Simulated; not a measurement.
# N_Al in AlN (P6_3mc), charge −1, part 2 of 2

How does the lattice of AlN (P6_3mc) respond to N_Al at charge −1, and which states lie at the filling edge? The model is a cell of 72 host atoms with 1 Al taken out and 1 N put in.

Plane-wave PAW DFT, r2SCAN and PBEsol; relaxation and single points of a defect supercell at fixed charge in a uniform background.

So far. Step 3 (Single point): Under r2SCAN at the first k-point of a 2×2×2 shifted mesh, the highest filled state is spin up, spread over 5 of 72 atoms, and the lowest empty one, 1.12 eV above it, is spin up, spread over 5 of 72 atoms.

### 4. Single point, PBEsol

PBEsol on the same structure is run to see how far the result rests on the functional, though not on the errors that semilocal functionals share; the sampling changes too, to one point at (¼, ¼, ¼), so differences hold both changes. This run also reports how far each state near the gap is spread, and the spin density at the nuclei.

The sampling is now one point at (¼, ¼, ¼).

qm1_M1.pbesol/input.yaml

```yaml
crystal:
  checkpoint: "../qm1_M1.relax.run"
  host: checkpoint
total_charge: -1
basis:
  ecutwfc: 420
  xc_grid: 2
hamiltonian:
  xc: pbesol
  pseudopotentials: { kind: paw, paw: { folder: soft_1 }, xc_functional: pbe }
kpoints:
  mp_grid: { grid: [1, 1, 1], shift: [0.25, 0.25, 0.25] }
magnetization:
  spin_polarized: true
  initial_magnetization: 1
  spin_locking: { lock_magnetization: hard }
scf:
  occupations: { method: fermi_dirac, width: 0.01 }
  max_iter: 60
output:
  forces: true
  eigenvalues: true
  charged_corrections:
    epsilon: [4.49, 4.49, 4.72]
    static_epsilon: [8.15, 8.15, 9.65]
    defect_position: [0.444444, 0.555556, 0.499602]
  eigenstates: { localisation: true }
  populations: true
  efg: {}
  band_densities: [{ bands: [v1, v1] }, { bands: [c1, c1] }]
  write_density: true
  write_potential: true
  volumetric_format: npy
checkpoint:
  write: "../qm1_M1.pbesol.run"
  compress: false
  write_wavefunctions: false
  write_every: 100000
```

The run is started by

```console
$ dft run input.yaml --threads 4 --pin off --max-ram 7536MiB --backend cpu --events-out ev --progress --plain --runs-dir out
```

Wall time 53 s (4 threads of Intel Xeon Platinum 8259CL at 2.50GHz (Skylake/Cascade Lake), shared host); peak memory 1.9 GiB.

Under PBEsol at one point at (¼, ¼, ¼) the largest force component on this structure is 0.21 eV/Å, so it isn't at rest in these settings.

Under PBEsol at one point at (¼, ¼, ¼), the highest filled state is spin up, spread over 4 of 72 atoms, and the lowest empty one, 0.78 eV above it, is spin up, spread over 5 of 72 atoms.

The largest moments in the atoms' spheres: N34 0.32, N43 0.08, N35 0.06, N11 -0.03, N27 0.01, N40 -0.01 μB.

Contact couplings A = (2/3) μ0 ge μB gN μN ρs / (2S h), for each element's most abundant magnetic isotope:

```tsv
atom	isotope	distance from the centre (Å)	contact spin density (e/Å³)	A (MHz)
Al26	27Al	3.17	0.359	62.0
Al58	27Al	3.14	0.136	23.5
Al33	27Al	3.18	0.110	19.1
N43	14N	2.08	0.296	14.2
N34	14N	0.72	0.276	13.2
```

Spin density in the bc plane at fractional x = 0.444, through the centre, with atoms of Al and N within 0.45 Å of it.

Ten even steps from '_' (-0.20 × 1e-1 e/Å³) to '@' (7.17 × 1e-1 e/Å³), each cell a mean:
```
____________________________________________________
____________________________________________________
____________________________________________________
____________________________________________________
____________________________________________________
____________________________________________________
____________________________________________________
____________________________________________________
____________________________________________________
____________________________________________________
____________________..--::__________________________
____________________::@@%%==--______________________
______________________----##--______________________
__________________________....______________________
____________________________________________________
____________________________________________________
____________________________________________________
____________________________________________________
____________________________________________________
____________________________________________________
____________________________________________________
____________________________________________________
____________________________________________________
____________________________________________________
```
Columns run along b (9.3 Å), rows up along c (10.0 Å). Atoms in or near the plane, at fractional coordinates: Al at (0.21, 0.50), N at (0.22, 0.19), Al at (0.22, 0.00), N at (0.22, 0.69), N at (0.48, 0.50), N at (0.56, 0.18), Al at (0.56, 0.99), N at (0.56, 0.73), Al at (0.89, 0.50), N at (0.89, 0.19), Al at (0.89, 0.00), N at (0.89, 0.69).

From the caveats of place-levels on the r2SCAN run of this state at a 2×2×2 shifted mesh, each cut to its opening words:

- charge −1 (1 μB): flagged: stability check not made

### 5. What came out

* charge: −1
* total moment: 1.00 μB, locked in the input
* energy gained in the first finished relaxation of this state as set up: 3.94 eV, from the randomly displaced start
* largest displacement from the ideal sites (r2SCAN): 0.73 Å
* neighbours of N34 (r2SCAN): N 1.30, N 2.27, N 2.44, Al 2.46, N 2.66, Al 2.78, Al 2.81 Å
* move of N34 off its site: 0.73 Å
* highest filled state at the first k-point (r2SCAN, 2×2×2 shifted mesh): spin up, spread over 5 of 72 atoms
* lowest empty state at the first k-point (r2SCAN, 2×2×2 shifted mesh): 1.12 eV above it, spin up, spread over 5 of 72 atoms
* largest contact hyperfine coupling (r2SCAN, 2×2×2 shifted mesh): 56 MHz (27Al, Al26)
* highest filled state at the first k-point (PBEsol, one point at (¼, ¼, ¼)): spin up, spread over 4 of 72 atoms
* lowest empty state at the first k-point (PBEsol, one point at (¼, ¼, ¼)): 0.78 eV above it, spin up, spread over 5 of 72 atoms

**Reading.** At charge −1 the cell relaxes by 3.94 eV from its start (a figure that depends in part on that start) in its first finished relaxation; after the last one (r2SCAN) atoms stand up to 0.73 Å from the ideal sites; at the first k-point (r2SCAN, 2×2×2 shifted mesh) the highest filled state is spread over 5 of 72 atoms and the lowest empty one lies 1.12 eV above it. place-levels (r2SCAN) holds charge −1 at 1 μB. The energy fell by 3.939 eV from the randomly displaced start; against the sites as typed, N34 ends farthest off, by 0.73 Å, once the mean shift is taken out. N34 ends 0.72 Å from where it was put, so the defect's name tells the start alone. Under r2SCAN at a 2×2×2 shifted mesh the largest force component on this structure is 0.10 eV/Å, so it isn't at rest in these settings. Against a neutral run at the same places, place-levels reads the difference in charge as narrow (1.13 Å where it is widest against the cell, wide from 1.40 Å); the carrier so read can be that of either run. Keep in mind (r2SCAN results): r2SCAN makes the gap too small and tends to spread out bound carriers; force components of up to 0.10 eV/Å remain in a run at the final settings.

[Logs are printed without paths, hosts, clocks, repeated set-up lines and the standing remarks that a program may print on its own settings, such as how far it seeks lower states.]

[Hosts, paths, dates, database ids (printed as entryN), source tags and the programs' standing remarks are cut or masked in the printed files.]

[A defect's name tells the site on which it was built; relaxed atoms can leave that site.]

[For some hosts the program warned that the k-mesh of the response run may be too coarse for force constants and the static dielectric constant; such warnings are not shown here.]
